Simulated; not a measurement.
# Convergence of a linear-scaling basis for In2Si2O7 with scattered vacancies (77 atoms), part 4 of 4

Wanted: errors and times of a linear-scaling basis for In2Si2O7 with scattered vacancies (77 atoms). A setting counts as converged where the r.m.s. difference of forces stays under 1 % of the r.m.s. force.

Kohn-Sham DFT, PBE, PAW (set soft_2), plane waves.

The cell: 14 In, 14 Si and 49 O. The main run has no spin polarisation.

So far. Step 8 (Support functions medium, spacing 0.211 Å (grid laid …): The session had allowed this step about 3.7 min.

## 11. Structure statistics

Bonds and neighbours are counted at the geometry of the runs.

Density 4.42 g/cm³, 13.59 Å³ an atom.

Pair distribution functions g(r), in bins of 0.2 Å:

```
r (Å)  total   O-O  O-In  O-Si  In-In  In-Si  Si-Si
 1.50   0.46  0.00  0.00  1.98   0.00   0.00   0.00
 1.70   2.15  0.00  0.00  9.25   0.00   0.00   0.00
 1.90   0.00  0.00  0.00  0.00   0.00   0.00   0.00
 2.10   1.49  0.00  6.44  0.00   0.00   0.00   0.00
 2.30   0.72  0.00  3.11  0.00   0.00   0.00   0.00
 2.50   0.26  0.64  0.00  0.00   0.00   0.00   0.00
 2.70   2.03  4.65  0.00  0.64   0.00   0.00   0.00
 2.90   0.19  0.39  0.00  0.15   0.00   0.00   0.00
 3.10   0.91  2.15  0.00  0.00   0.00   0.00   1.26
 3.30   0.90  0.44  0.00  0.43   2.31   7.65   1.22
 3.50   1.38  0.80  1.17  0.98   4.24   6.15   0.33
 3.70   1.28  1.36  2.38  0.49   0.00   0.00   1.94
 3.90   1.05  0.32  1.39  2.60   0.00   0.00   0.00
 4.10   0.89  0.44  1.09  1.99   0.00   0.00   0.00
 4.30   1.29  0.45  0.85  2.76   0.00   2.62   2.94
 4.50   0.87  1.26  1.04  0.31   0.00   0.11   1.08
 4.70   1.71  1.58  2.62  1.34   2.30   0.00   2.29
 4.90   0.51  0.53  0.99  0.05   0.00   0.77   0.00
 5.10   0.77  1.28  0.00  0.65   0.65   1.25   0.00
 5.30   1.00  1.53  0.00  1.09   3.04   0.00   0.74
 5.50   1.13  1.61  0.63  0.62   2.87   0.00   2.72
 5.70   0.89  0.96  1.31  0.65   1.42   0.00   0.13
 5.90   0.74  0.42  0.60  1.01   0.12   1.52   2.81
 6.10   0.74  0.90  0.67  0.93   0.00   0.06   0.00
 6.30   0.79  0.24  1.44  0.79   0.31   2.52   0.00
 6.50   1.10  0.79  0.71  2.06   1.42   1.27   0.20
 6.70   1.64  1.75  1.75  1.38   2.96   0.00   3.33
 6.90   0.61  0.47  0.93  0.23   0.00   1.65   1.42
```

Bonds by pair of elements; cutoffs follow the first minimum of g(r), held within bounds set by covalent radii, and pairs that aren't listed don't count as bonded:

```
pair A-B  cutoff (Å)  bonds  mean length (Å)  spread (Å)  shortest (Å)  B about A  A about B
    O-In        2.68     74             2.17       0.062          2.06       1.51       5.29
    O-Si        2.08     49             1.62       0.032          1.53          1        3.5
```

How many atoms have how many bonded neighbours:

```
element  mean  1   2   3  4  5  6
     In  5.29  0   0   0  2  6  6
      O  2.51  4  16  29  0  0  0
     Si   3.5  0   1   5  8  0  0
```

Oxygen atoms by the number of network formers (Si, P, Ge, B, Al, As, Ga) bound to them:

```
network formers bound to O  O atoms  per cent
                         0        6      12.2
                         1       37      75.5
                         2        6      12.2
```

Network units: each former by its oxygen neighbours and how many of them bridge to another former:

```
former  O neighbours  bridging O  atoms
    Si             2           1      1
    Si             3           0      1
    Si             3           1      4
    Si             4           0      1
    Si             4           1      7
```

Rings of the network by King's shortest-path rule, up to 12 atoms, one path for each pair of neighbours; H, halogens, alkali and alkaline-earth atoms are left out, and the last column divides by all other atoms, bonded or not:

```
ring size (atoms)  rings  per network atom
                4     14             0.182
                6     15             0.195
                8     63             0.818
               10     24             0.312
               12      7             0.091
```

First main peaks of g(r), for some of the pairs, lie near 2.68 Å (O-O), 2.17 Å (O-In), 1.63 Å (O-Si), 3.43 Å (In-In) and 3.40 Å (In-Si). With the cutoffs above, 43 % of In atoms have 5 and as many 6, 59 % of O atoms have 3 and 57 % of Si atoms have 4 bonded neighbours. Counting bonds to Si alone, not to In, 12 % of the oxygens join two of these atoms and 76 % one; 12 % join none. The commonest Si unit has 4 oxygens, 1 of them shared with other formers (7 of 14 atoms). Rings of 8 atoms are the most common (51 % of those counted); sizes run from 4 to 12, where the search stops.

A closer look about Si25, which bears the longest force: 14 atoms, nearest first, numbered in the order of the input, with positions taken from that point.

```
atom      x      y      z  distance (Å)  bonds  Löwdin charge (e)     Fx     Fy  Fz (eV/Å)
Si25   0.00   0.00   0.00          0.00      3               1.43  -3.76  -1.07       4.56
 O27   1.48   0.02  -0.37          1.53      2              -0.71   3.30   0.18      -1.58
 O35  -0.34  -1.35   0.88          1.65      2              -0.62  -1.34   1.42      -1.42
 O32  -0.35   1.36   0.94          1.68      3              -0.72  -0.80  -1.34      -1.44
Si24   3.05   0.03  -0.82          3.16      2               1.10   0.01   1.04      -0.02
In23  -1.30   1.63  -2.66          3.38      4               0.97   0.54   1.86       0.89
 O34   0.05   2.96  -1.66          3.40      2              -0.47   0.12  -2.14      -1.40
In21  -1.25  -1.68  -2.69          3.41      5               1.10   0.10  -1.69       0.91
 O30   0.04  -2.97  -1.67          3.41      2              -0.48   0.25   1.13      -0.72
 In3  -2.30   1.63   1.92          3.41      5               1.14  -0.40   0.60      -0.62
 In1   0.97   2.64   1.95          3.42      5               1.10   1.66   0.80      -0.95
 In2  -2.31  -1.69   1.96          3.47      5               1.16   1.79  -1.00      -0.75
Si64  -3.55   0.01  -0.74          3.63      3               1.30   0.26  -1.88      -0.04
 O12  -1.89  -0.02   3.22          3.73      3              -0.74  -0.41   0.89      -0.17
```

The column of bonds counts only the pairs O-In within 2.68 Å, O-Si within 2.08 Å; other neighbours, such as metal atoms beside each other in a compound, aren't counted, and periodic images can show an atom twice.

## 12. Results

```json
{
  "free energy per atom": "-1494.5083 eV/atom",
  "density": "4.42 g/cm³",
  "pressure": "3.719 GPa",
  "r.m.s. force component": "1.111 eV/Å",
  "wall time of the 7 DFT runs": "41 min"
}
```

Against plane waves at 420 eV, the forces differ by 1.1 meV/Å (0.10 %) with support functions medium. At 77 atoms the fastest of the runs at a preset level, support functions medium, takes roughly 6.4 times the time of plane waves (whose run also made extra analyses, so the like-for-like ratio is larger), in 76 SCF cycles against 24. Differences between support functions and plane waves include what basis error the plane-wave run still has.

15 levels are partly filled, by over 2 % (on the run's k-points): no clear gap opens at this level. Levels of broken or missing bonds inside a gap of the host would look the same. With the cutoffs above, 43 % of In atoms have 5 and as many 6, 59 % of O atoms have 3 and 57 % of Si atoms have 4 bonded neighbours.

What to keep in mind: The geometry was built by rule, was displaced at random and isn't relaxed at this level: its force components are 1.1 eV/Å r.m.s. The published positions, changed by the recipe (random displacements or longer bonds to H), lie far from the minimum at this level of theory. The pressure of 3.7 GPa belongs to a cell and atoms that aren't relaxed at this level.

Wall times in the study that this comes from, which may hold more runs than are used here (In2Si2O7, 77 atoms, k-mesh 1×2×2), all on 4 threads of Arm Neoverse V2, shared host:

| run | level | cutoff | wall time |
| --- | --- | --- | --- |
| SCF and DOS | PBE | 420 eV | 98 s |
| SCF | PBE, medium-accuracy support functions | 464 eV | 10 min |
| SCF | PBE, low-accuracy support functions | 420 eV | 11 min |

[Logs are printed without paths, hosts, clocks, repeated set-up lines and the standing remarks that a program may print on its own settings, such as how far it seeks lower states.]

[Hosts, paths, dates, database ids (printed as entryN), source tags and the programs' standing remarks are cut or masked in the printed files.]
